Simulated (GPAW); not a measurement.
**F K ELNES/XANES of TlF (P4/nmm) from DFT**

Aim: the near-edge shape at the F K edge of TlF (P4/nmm), and what the core hole does to it.

Calculated with GPAW 26.7.0; X-ray absorption from dipole matrix elements to empty bands, plane-wave PAW LDA, without spin-orbit coupling.

This is a report of a sequence of runs, with most program output left out.

## (1) Set-up

The structure is tetragonal, space group P4/nmm (No. 129). Conventional cell: a = 3.783 Å, b = 3.783 Å, c = 6.123 Å, α = 90.00°, β = 90.00°, γ = 90.00°. Nearest to Tl lie 1 F at 2.43 Å. Nearest to F lie 1 Tl at 2.43 Å. Farther neighbours and most contacts between anions are not listed.

As a file:

```cif
data_structure
_symmetry_space_group_name_H-M 'P 1'
_symmetry_Int_Tables_number 1
_cell_length_a 3.7828
_cell_length_b 3.7828
_cell_length_c 6.1231
_cell_angle_alpha 90.000
_cell_angle_beta 90.000
_cell_angle_gamma 90.000
_cell_volume 87.62
loop_
_atom_site_label
_atom_site_type_symbol
_atom_site_fract_x
_atom_site_fract_y
_atom_site_fract_z
_atom_site_occupancy
Tl1 Tl 0.00000 0.50000 0.74610 1
Tl2 Tl 0.50000 0.00000 0.25390 1
F3 F 0.00000 0.50000 0.14260 1
F4 F 0.50000 0.00000 0.85740 1
```

## (2) The field without a hole

A plain self-consistent run shows whether there is a gap, which decides the set-up of the core-hole run.

Contents of scf.py:

```python
import numpy as np
from ase import Atoms
from ase.parallel import parprint, paropen
from gpaw import GPAW, PW, FermiDirac, Mixer, MixerDif, setup_paths
from gpaw.test import gen
setup_paths.insert(0, '.')
gen('F', name='nch1s', xcname='LDA', corehole=(1, 0, 0), write_xml=True)
from gpaw.mpi import world
world.barrier()

atoms = Atoms('Tl2F2',
    cell=[[3.78283, 0, 0],
     [0, 3.78283, 0],
     [0, 0, 6.12312]],
    scaled_positions=[[0, 0.5, 0.7461],
     [0.5, 0, 0.2539],
     [0, 0.5, 0.1426],
     [0.5, 0, 0.8574]],
    pbc=True)
atoms.calc = calc = GPAW(legacy_gpaw=True, mode=PW(500), xc='LDA', setups={2: 'nch1s'},
    kpts={'size': (7, 7, 4), 'gamma': True}, occupations=FermiDirac(0.05),
    charge=0, mixer=Mixer(0.1, 5, 50), maxiter=150,
    convergence={'density': 0.0001}, txt='scf.txt')
energy = atoms.get_potential_energy() + calc.get_reference_energy()
ef = calc.get_fermi_level()
out = dict(energy=energy, fermi=ef, forces=atoms.get_forces().tolist())
parprint(f'all-electron energy {energy:.4f} eV, Fermi level {ef:.4f} eV')
ev = np.array([[calc.get_eigenvalues(k, s) for k in range(len(calc.get_ibz_k_points()))] for s in range(calc.get_number_of_spins())])
out['homo'], out['lumo'], out['counts'] = ev[ev < ef].max(), ev[ev > ef].min(), sorted(set((ev < ef).sum((0, 2)).tolist()))
out['filled'] = (ev[:, 0] < ef).sum(1).tolist()
import json
with paropen('out.json', 'w') as f:
    json.dump(out, f)
```

Started as:

```sh
OMP_NUM_THREADS=1 mpirun -n 4 gpaw python scf.py
```

Wall time 8.6 s (4 MPI ranks of Arm Neoverse V2, shared host); peak memory 0.2 GiB.

The mesh shows a gap of 2.74 eV, so the hole is first treated in a charged cell, without the excited electron.

## (3) Spectrum without a core hole, F atom 3

Without a hole the spectrum is the empty density of states of the right symmetry on the absorber, weighted by matrix elements. It needs only the small cell and serves as the baseline. The data set with a hole of occupation 0 only carries the core orbital.

The absorber has 1 Tl at 2.43 Å and 4 Tl at 2.76 Å (5-fold, site symmetry 4mm).

Contents of xas.py:

```python
import numpy as np
from ase import Atoms
from ase.parallel import parprint, paropen
from gpaw import GPAW, PW, FermiDirac, Mixer, MixerDif, setup_paths
from gpaw.test import gen
setup_paths.insert(0, '.')
gen('F', name='nch1s', xcname='LDA', corehole=(1, 0, 0), write_xml=True)
from gpaw.mpi import world
world.barrier()

atoms = Atoms('Tl2F2',
    cell=[[3.78283, 0, 0],
     [0, 3.78283, 0],
     [0, 0, 6.12312]],
    scaled_positions=[[0, 0.5, 0.7461],
     [0.5, 0, 0.2539],
     [0, 0.5, 0.1426],
     [0.5, 0, 0.8574]],
    pbc=True)
atoms.calc = calc = GPAW(legacy_gpaw=True, mode=PW(500), xc='LDA', setups={2: 'nch1s'},
    kpts={'size': (7, 7, 4), 'gamma': True}, occupations=FermiDirac(0.02),
    charge=0, mixer=Mixer(0.1, 5, 50), maxiter=150,
    convergence={'density': 0.0001}, txt='scf.txt')
energy = atoms.get_potential_energy() + calc.get_reference_energy()
ef = calc.get_fermi_level()
out = dict(energy=energy, fermi=ef, forces=atoms.get_forces().tolist())
parprint(f'all-electron energy {energy:.4f} eV, Fermi level {ef:.4f} eV')
ev = np.array([[calc.get_eigenvalues(k, s) for k in range(len(calc.get_ibz_k_points()))] for s in range(calc.get_number_of_spins())])
out['homo'], out['lumo'], out['counts'] = ev[ev < ef].max(), ev[ev > ef].min(), sorted(set((ev < ef).sum((0, 2)).tolist()))
out['filled'] = (ev[:, 0] < ef).sum(1).tolist()

from ase.units import Ha
from gpaw.xas import dipole_matrix_elements
nb = int(calc.get_number_of_electrons() / 2) + 55
top, nb = nb, nb + 8 + nb // 12
nscf = calc.fixed_density(kpts={'size': (5, 5, 3), 'gamma': True}, nbands=nb,
    convergence={'bands': top, 'eigenstates': 1e-5}, maxiter=60, txt='nscf.txt')
cell = atoms.cell.array
ops = [cell.T @ U.T @ np.linalg.inv(cell.T) for U in nscf.wfs.kd.symmetry.op_scc]
filled = [20]  # bands filled in the ground state, by spin
E = np.arange(-25, 34, 0.1)
fwhm = np.interp(E, [4, 25], [0.9, 3.5])
Y, X, zero, highest = 0, 0, 1e9, 1e9
for spin in range(nscf.get_number_of_spins()):
    wfs = nscf.wfs
    A = dipole_matrix_elements(wfs.setups[2])
    eps = np.zeros((wfs.kd.nibzkpts, nb))
    d = np.zeros((3, A.shape[1], wfs.kd.nibzkpts, nb), complex)
    for kpt in wfs.kpt_u:
        if kpt.s == spin and 2 in kpt.P_ani:
            eps[kpt.k] = kpt.eps_n * Ha
            d[:, :, kpt.k] = (kpt.weight * wfs.nspins / 2) ** 0.5 * np.inner(A, kpt.P_ani[2])
    world.sum(eps)
    world.sum(d)
    T = np.einsum('amkn,bmkn->abkn', d, d.conj()).real
    T = sum(np.einsum('ai,ijkn,bj->abkn', R, T, R) for R in ops) / len(ops)
    empty = np.ones_like(eps, bool) & (np.arange(nb) >= filled[spin])
    zero, highest = min(zero, eps[empty].min()), min(highest, eps[:, top - 1].min())
    lines = [(eps, T, empty)] if spin == 0 else lines + [(eps, T, empty)]
for eps, T, empty in lines:
    f = np.einsum('aakn->akn', T).reshape(3, -1)
    x = eps.ravel() - zero
    w = np.interp(x, E, fwhm) / 2.35482
    g = np.exp(-0.5 * ((E[:, None] - x) / w) ** 2) / (w * (2 * np.pi) ** 0.5)
    Y = Y + (f * empty.ravel()) @ g.T
    X = X + (f * ~empty.ravel()) @ g.T
out.update(E=E.round(2).tolist(), xas=Y.tolist(), xes=X.tolist(), zero=zero, valid=highest - zero, nk=len(eps), nb=nb)
for i in range(0, len(E), 10):
    parprint(f'{E[i]:7.2f}', *(f'{v:10.3e}' for v in Y[:, i]))
import json
with paropen('out.json', 'w') as f:
    json.dump(out, f)
```

Started as:

```sh
OMP_NUM_THREADS=1 mpirun -n 4 gpaw python xas.py
```

Run time: 18 s. Hardware: 4 MPI ranks; peak memory 0.24 GiB.

The F K spectrum, F atom 3, no core hole (energy from the lowest empty level; intensity scaled to a mean of 1 over the first 20 eV; polarised curves are means over the symmetry-equivalent atoms):

```tsv
E (eV)	isotropic	ε ⊥ c	ε ∥ c
-2.0	0.00	0.00	0.00
-1.5	0.00	0.00	0.00
-1.0	0.00	0.00	0.00
-0.5	0.04	0.03	0.05
0.0	0.20	0.21	0.18
0.5	0.80	0.88	0.65
1.0	1.83	1.89	1.72
1.5	1.87	1.68	2.25
2.0	1.04	0.81	1.49
2.5	1.26	1.29	1.20
3.0	1.64	1.89	1.15
3.5	1.59	1.88	1.03
4.0	1.84	1.77	1.98
4.5	2.24	2.13	2.46
5.0	1.71	1.58	1.95
5.5	0.96	0.76	1.36
6.0	0.62	0.45	0.96
6.5	0.46	0.46	0.46
7.0	0.33	0.43	0.13
7.5	0.28	0.35	0.15
8.0	0.42	0.42	0.43
8.5	0.64	0.56	0.80
9.0	0.74	0.61	1.01
9.5	0.67	0.51	1.01
10.0	0.61	0.40	1.01
10.5	0.63	0.39	1.13
11.0	0.70	0.44	1.20
11.5	0.70	0.52	1.08
12.0	0.67	0.59	0.84
12.5	0.67	0.67	0.67
13.0	0.71	0.75	0.63
13.5	0.75	0.81	0.64
14.0	0.78	0.85	0.64
14.5	0.84	0.95	0.64
15.0	0.96	1.12	0.64
15.5	1.11	1.35	0.65
16.0	1.25	1.55	0.65
16.5	1.30	1.63	0.66
17.0	1.25	1.56	0.65
17.5	1.15	1.40	0.64
18.0	1.05	1.25	0.65
18.5	1.01	1.16	0.72
19.0	1.04	1.14	0.83
19.5	1.09	1.15	0.97
20.0	1.12	1.14	1.10
20.5	1.12	1.09	1.17
21.0	1.07	1.01	1.19
21.5	1.00	0.91	1.17
22.0	0.94	0.84	1.13
22.5	0.89	0.79	1.09
23.0	0.87	0.78	1.06
23.5	0.86	0.78	1.03
24.0	0.86	0.80	1.00
24.5	0.87	0.81	0.98
25.0	0.86	0.81	0.97
25.5	0.86	0.81	0.98
26.0	0.87	0.80	1.00
26.5	0.87	0.80	1.02
27.0	0.88	0.80	1.05
27.5	0.90	0.81	1.08
28.0	0.91	0.81	1.11
28.5	0.92	0.81	1.14
29.0	0.91	0.79	1.15
29.5	0.90	0.78	1.15
30.0	0.88	0.76	1.11
30.5	0.85	0.75	1.05
31.0	0.82	0.74	0.98
31.5	0.79	0.73	0.91
32.0	0.77	0.73	0.85
```

Main maxima below 24 eV (height): 1.3 eV (2.05), 3.1 eV (1.65), 4.5 eV (2.24), 9.0 eV (0.74), 16.5 eV (1.30) and 20.2 eV (1.13). A K edge sees empty p states on the absorber.

The same matrix elements for filled bands give the F K emission of F atom 3 (ground-state approximation; energy from the lowest empty level, largest value 1):

```tsv
E (eV)	emission
-24.00	0.00
-23.25	0.00
-22.50	0.00
-21.75	0.00
-21.00	0.00
-20.25	0.00
-19.50	0.00
-18.75	0.00
-18.00	0.00
-17.25	0.00
-16.50	0.00
-15.75	0.00
-15.00	0.00
-14.25	0.00
-13.50	0.00
-12.75	0.00
-12.00	0.01
-11.25	0.01
-10.50	0.00
-9.75	0.00
-9.00	0.00
-8.25	0.02
-7.50	0.15
-6.75	0.15
-6.00	0.28
-5.25	0.95
-4.50	0.53
-3.75	0.25
-3.00	0.20
-2.25	0.01
-1.50	0.00
-0.75	0.00
0.00	0.00
0.75	0.00
1.50	0.00
2.25	0.00
3.00	0.00
```

Emission maxima: -5.0 eV (1.00).

## (4) Reference energy of the supercell

The photon energy needs a difference of total energies, so the cell and mesh of the coming hole run are first run without a hole.

Edit scf.py of step 2 so:

```diff
@@ -10,13 +10,25 @@
 
-atoms = Atoms('Tl2F2',
-    cell=[[3.78283, 0, 0],
-     [0, 3.78283, 0],
-     [0, 0, 6.12312]],
-    scaled_positions=[[0, 0.5, 0.7461],
-     [0.5, 0, 0.2539],
-     [0, 0.5, 0.1426],
-     [0.5, 0, 0.8574]],
+atoms = Atoms('Tl8F8',
+    cell=[[0, 7.56566, 0],
+     [-7.56566, 0, 0],
+     [3.78283, 3.78283, 6.12312]],
+    scaled_positions=[[0.87695, 0.37305, 0.7461],
+     [0.87695, 0.87305, 0.7461],
+     [0.37695, 0.37305, 0.7461],
+     [0.37695, 0.87305, 0.7461],
+     [0.87305, 0.87695, 0.2539],
+     [0.87305, 0.37695, 0.2539],
+     [0.37305, 0.87695, 0.2539],
+     [0.37305, 0.37695, 0.2539],
+     [0.1787, 0.0713, 0.1426],
+     [0.1787, 0.5713, 0.1426],
+     [0.6787, 0.0713, 0.1426],
+     [0.6787, 0.5713, 0.1426],
+     [0.5713, 0.1787, 0.8574],
+     [0.5713, 0.6787, 0.8574],
+     [0.0713, 0.1787, 0.8574],
+     [0.0713, 0.6787, 0.8574]],
     pbc=True)
-atoms.calc = calc = GPAW(legacy_gpaw=True, mode=PW(500), xc='LDA', setups={2: 'nch1s'},
-    kpts={'size': (7, 7, 4), 'gamma': True}, occupations=FermiDirac(0.05),
+atoms.calc = calc = GPAW(legacy_gpaw=True, mode=PW(500), xc='LDA', setups={8: 'nch1s'},
+    kpts={'size': (3, 3, 3), 'gamma': True}, occupations=FermiDirac(0.02),
     charge=0, mixer=Mixer(0.1, 5, 50), maxiter=150,
```

Started as:

```sh
OMP_NUM_THREADS=1 mpirun -n 4 gpaw python scf.py
```

The job ended after 63 s (4 MPI ranks; peak memory 0.32 GiB; 4.2 min of CPU time).

Reference energy: -4419643.327 eV with the cores included.

## (5) Spectrum with FCH, F atom 3

The holes are 7.6 Å apart. In GPAW the data set carries the hole's charge, so charge=0 means a charged cell and charge=-1 a neutral one. The excited electron is left out and a uniform background balances the charge. After the field has converged, empty bands are computed with the density fixed and the dipole matrix elements are summed.

Edit xas.py of step 3 so:

```diff
@@ -6,3 +6,3 @@
 setup_paths.insert(0, '.')
-gen('F', name='nch1s', xcname='LDA', corehole=(1, 0, 0), write_xml=True)
+gen('F', name='fch1s', xcname='LDA', corehole=(1, 0, 1), write_xml=True)
 from gpaw.mpi import world
@@ -10,13 +10,25 @@
 
-atoms = Atoms('Tl2F2',
-    cell=[[3.78283, 0, 0],
-     [0, 3.78283, 0],
-     [0, 0, 6.12312]],
-    scaled_positions=[[0, 0.5, 0.7461],
-     [0.5, 0, 0.2539],
-     [0, 0.5, 0.1426],
-     [0.5, 0, 0.8574]],
+atoms = Atoms('Tl8F8',
+    cell=[[0, 7.56566, 0],
+     [-7.56566, 0, 0],
+     [3.78283, 3.78283, 6.12312]],
+    scaled_positions=[[0.87695, 0.37305, 0.7461],
+     [0.87695, 0.87305, 0.7461],
+     [0.37695, 0.37305, 0.7461],
+     [0.37695, 0.87305, 0.7461],
+     [0.87305, 0.87695, 0.2539],
+     [0.87305, 0.37695, 0.2539],
+     [0.37305, 0.87695, 0.2539],
+     [0.37305, 0.37695, 0.2539],
+     [0.1787, 0.0713, 0.1426],
+     [0.1787, 0.5713, 0.1426],
+     [0.6787, 0.0713, 0.1426],
+     [0.6787, 0.5713, 0.1426],
+     [0.5713, 0.1787, 0.8574],
+     [0.5713, 0.6787, 0.8574],
+     [0.0713, 0.1787, 0.8574],
+     [0.0713, 0.6787, 0.8574]],
     pbc=True)
-atoms.calc = calc = GPAW(legacy_gpaw=True, mode=PW(500), xc='LDA', setups={2: 'nch1s'},
-    kpts={'size': (7, 7, 4), 'gamma': True}, occupations=FermiDirac(0.02),
+atoms.calc = calc = GPAW(legacy_gpaw=True, mode=PW(500), xc='LDA', setups={8: 'fch1s'},
+    kpts={'size': (3, 3, 3), 'gamma': True}, occupations=FermiDirac(0.02),
     charge=0, mixer=Mixer(0.1, 5, 50), maxiter=150,
@@ -33,5 +45,5 @@
 from gpaw.xas import dipole_matrix_elements
-nb = int(calc.get_number_of_electrons() / 2) + 55
+nb = int(calc.get_number_of_electrons() / 2) + 211
 top, nb = nb, nb + 8 + nb // 12
-nscf = calc.fixed_density(kpts={'size': (5, 5, 3), 'gamma': True}, nbands=nb,
+nscf = calc.fixed_density(kpts={'size': (3, 3, 3), 'gamma': True}, nbands=nb,
     convergence={'bands': top, 'eigenstates': 1e-5}, maxiter=60, txt='nscf.txt')
@@ -39,4 +51,4 @@
 ops = [cell.T @ U.T @ np.linalg.inv(cell.T) for U in nscf.wfs.kd.symmetry.op_scc]
-filled = [20]  # bands filled in the ground state, by spin
-E = np.arange(-25, 34, 0.1)
+filled = [80]  # bands filled in the ground state, by spin
+E = np.arange(-6, 34, 0.1)
 fwhm = np.interp(E, [4, 25], [0.9, 3.5])
@@ -45,3 +57,3 @@
     wfs = nscf.wfs
-    A = dipole_matrix_elements(wfs.setups[2])
+    A = dipole_matrix_elements(wfs.setups[8])
     eps = np.zeros((wfs.kd.nibzkpts, nb))
@@ -49,5 +61,5 @@
     for kpt in wfs.kpt_u:
-        if kpt.s == spin and 2 in kpt.P_ani:
+        if kpt.s == spin and 8 in kpt.P_ani:
             eps[kpt.k] = kpt.eps_n * Ha
-            d[:, :, kpt.k] = (kpt.weight * wfs.nspins / 2) ** 0.5 * np.inner(A, kpt.P_ani[2])
+            d[:, :, kpt.k] = (kpt.weight * wfs.nspins / 2) ** 0.5 * np.inner(A, kpt.P_ani[8])
     world.sum(eps)
```

Started as:

```sh
OMP_NUM_THREADS=1 mpirun -n 4 gpaw python xas.py
```

Run time: 5.9 min. Hardware: 4 MPI ranks; peak memory 0.55 GiB; 23 min of CPU time.

The F K spectrum, F atom 3, full core hole (charged cell) (energy from the lowest empty level; intensity scaled to a mean of 1 over the first 20 eV; polarised curves are means over the symmetry-equivalent atoms):

```tsv
E (eV)	isotropic	ε ⊥ c	ε ∥ c
-2.00	0.00	0.00	0.00
-1.25	0.00	0.00	0.00
-0.50	0.01	0.01	0.01
0.25	0.24	0.24	0.24
1.00	1.04	1.03	1.08
1.75	1.27	1.16	1.49
2.50	0.76	0.68	0.91
3.25	1.61	1.84	1.16
4.00	1.56	1.49	1.71
4.75	1.03	0.89	1.32
5.50	0.72	0.70	0.77
6.25	0.32	0.30	0.36
7.00	0.23	0.26	0.17
7.75	0.33	0.39	0.20
8.50	0.66	0.59	0.81
9.25	0.88	0.62	1.40
10.00	0.81	0.55	1.34
10.75	0.77	0.58	1.15
11.50	0.75	0.66	0.92
12.25	0.82	0.86	0.76
13.00	0.98	1.12	0.70
13.75	1.12	1.33	0.69
14.50	1.28	1.57	0.70
15.25	1.48	1.84	0.76
16.00	1.60	1.98	0.85
16.75	1.55	1.85	0.93
17.50	1.37	1.56	0.98
18.25	1.22	1.31	1.06
19.00	1.20	1.19	1.22
19.75	1.25	1.15	1.44
20.50	1.27	1.11	1.61
21.25	1.22	1.01	1.65
22.00	1.12	0.91	1.55
22.75	1.03	0.84	1.39
23.50	0.98	0.85	1.26
24.25	1.00	0.90	1.19
25.00	1.03	0.96	1.16
25.75	1.05	1.00	1.15
26.50	1.05	0.99	1.17
27.25	1.06	0.98	1.22
28.00	1.08	0.97	1.29
28.75	1.09	0.96	1.34
29.50	1.07	0.95	1.31
30.25	1.02	0.92	1.21
31.00	0.97	0.91	1.08
31.75	0.94	0.93	0.97
```

Main maxima below 24 eV (height): 1.5 eV (1.38), 3.6 eV (1.96), 9.3 eV (0.88), 16.1 eV (1.61) and 20.4 eV (1.27). 

The hole costs E(hole) − E(ground) = 682.84 eV, and the lowest empty level of the hole cell on the spectrum's mesh lies at 4.47 eV, which puts the zero at 687.31 eV. One term is added: -9.89 eV, since the hole is spin-paired here and a spin-polarised one costs that much less in the free atom (computed apart). The photon energy is then 677.42 eV. The functional and the charged cell's background leave an error in such absolute values: in the free atom LDA prices this hole 4.7 eV below PBE (computed apart), and PBE is itself good to a few eV.

## (6) Excitation energy, F atom 3

With the excited electron kept in the cell the system stays neutral, and the energy difference is an excitation energy by itself. In a small cell that electron takes up a good share of the lowest empty band, or all of one, which shifts the value from the true onset.

Changed against the first core-hole run: core hole to XCH, with the smearing that suits a partly filled band.

Edit scf.py of step 4 so:

```diff
@@ -6,3 +6,3 @@
 setup_paths.insert(0, '.')
-gen('F', name='nch1s', xcname='LDA', corehole=(1, 0, 0), write_xml=True)
+gen('F', name='fch1s', xcname='LDA', corehole=(1, 0, 1), write_xml=True)
 from gpaw.mpi import world
@@ -31,5 +31,5 @@
     pbc=True)
-atoms.calc = calc = GPAW(legacy_gpaw=True, mode=PW(500), xc='LDA', setups={8: 'nch1s'},
-    kpts={'size': (3, 3, 3), 'gamma': True}, occupations=FermiDirac(0.02),
-    charge=0, mixer=Mixer(0.1, 5, 50), maxiter=150,
+atoms.calc = calc = GPAW(legacy_gpaw=True, mode=PW(500), xc='LDA', setups={8: 'fch1s'},
+    kpts={'size': (3, 3, 3), 'gamma': True}, occupations=FermiDirac(0.04),
+    charge=-1, mixer=Mixer(0.1, 5, 50), maxiter=150,
     convergence={'density': 0.0001}, txt='scf.txt')
```

Started as:

```sh
OMP_NUM_THREADS=1 mpirun -n 4 gpaw python scf.py
```

Wall time 75 s (4 MPI ranks); peak memory 0.32 GiB.

The total-energy difference is 687.78 eV. With the free-atom term of -9.89 eV for this edge, the photon energy is 677.89 eV.

## (7) With and without the hole

Both curves are counted from their own zero, so only the shift of weight within the empty states shows.

```tsv
E (eV)	no hole	FCH
-2.0	0.00	0.00
-1.0	0.00	0.00
0.0	0.20	0.10
1.0	1.83	1.04
2.0	1.04	1.07
3.0	1.64	1.12
4.0	1.84	1.56
5.0	1.71	0.93
6.0	0.62	0.44
7.0	0.33	0.23
8.0	0.42	0.42
9.0	0.74	0.85
10.0	0.61	0.81
11.0	0.70	0.76
12.0	0.67	0.78
13.0	0.71	0.98
14.0	0.78	1.17
15.0	0.96	1.41
16.0	1.25	1.60
17.0	1.25	1.49
18.0	1.05	1.26
19.0	1.04	1.20
20.0	1.12	1.26
21.0	1.07	1.25
22.0	0.94	1.12
23.0	0.87	1.01
24.0	0.86	0.99
25.0	0.86	1.03
26.0	0.87	1.05
27.0	0.88	1.05
28.0	0.91	1.08
29.0	0.91	1.09
30.0	0.88	1.04
31.0	0.82	0.97
32.0	0.77	0.94
```

With each curve scaled to its own mean, the area from −2 to 6 eV with the hole is 6.2 against 8.7, and the centre of weight from −1 to 20 eV moves by +1.5 eV (first and strongest maxima below 20 eV: 1.3 eV (2.05), 3.1 eV (1.65) and 4.5 eV (2.24) without the hole, 1.5 eV (1.38), 3.6 eV (1.96) and 16.1 eV (1.61) with it): the weight at the onset falls, probably as the absorber's own filled states drop away from the neighbours' empty ones and mix less with them.

## (8) Results

```json
{
  "absorber and edge": "F K, atom 3 of the ground-state input (counted from 1)",
  "surroundings": "1 Tl at 2.43 Å and 4 Tl at 2.76 Å (5-fold, site symmetry 4mm)",
  "highest intensity below 16 eV": "3.6 eV above the zero, height 1.96",
  "photon energy of the zero, with the added terms": "677.4 eV (raw 687.3 eV; LDA puts this hole about 5 eV below PBE, itself good to a few eV)"
}
```

The F K edge of atom 3, with 1 Tl at 2.43 Å and 4 Tl at 2.76 Å (5-fold, site symmetry 4mm), has its highest intensity of the first 16 eV at 3.6 eV above the zero, near 681 eV in photon energy (LDA puts this hole about 5 eV below PBE, itself good to a few eV), 2.0 times the mean level of the first 20 eV (Gaussian full width 0.9 eV up to 4 eV, rising linearly to 3.5 eV at 25 eV). With each curve scaled to its own mean, the area from −2 to 6 eV with the hole is 6.2 against 8.7, and the centre of weight from −1 to 20 eV moves by +1.5 eV (first and strongest maxima below 20 eV: 1.3 eV (2.05), 3.1 eV (1.65) and 4.5 eV (2.24) without the hole, 1.5 eV (1.38), 3.6 eV (1.96) and 16.1 eV (1.61) with it): the weight at the onset falls, probably as the absorber's own filled states drop away from the neighbours' empty ones and mix less with them. The neutral-cell energy lies +0.5 eV from the charged-cell zero, a gap made of the charged-cell error and of where the added electron settles. At the F K edge of atom 3 polarisation matters most near 15.8 eV, where the curves differ by 1.1 on this scale. The mesh is coarse (0.34 Å⁻¹ between points), so small maxima may be mesh ripples. Lifetime broadening is put in by hand, and intensities beyond about 20 eV depend on it and on the partial waves. The structure is a published determination, not relaxed.

[Logs are printed without paths, hosts, clocks, repeated set-up lines and the standing remarks that a program may print on its own settings, such as how far it seeks lower states.]

[Hosts, paths, dates, database ids (printed as entryN), source tags and the programs' standing remarks are cut or masked in the printed files.]

[Lists of maxima count a maximum above −3 eV only where it reaches 4 % of the highest in the window and stands out from its surroundings by 2 % of it (1.5 % where it reaches 55 %); shoulders and weaker maxima are passed over, and of the rest the first, up to two pre-edge ones and the few strongest are named.]
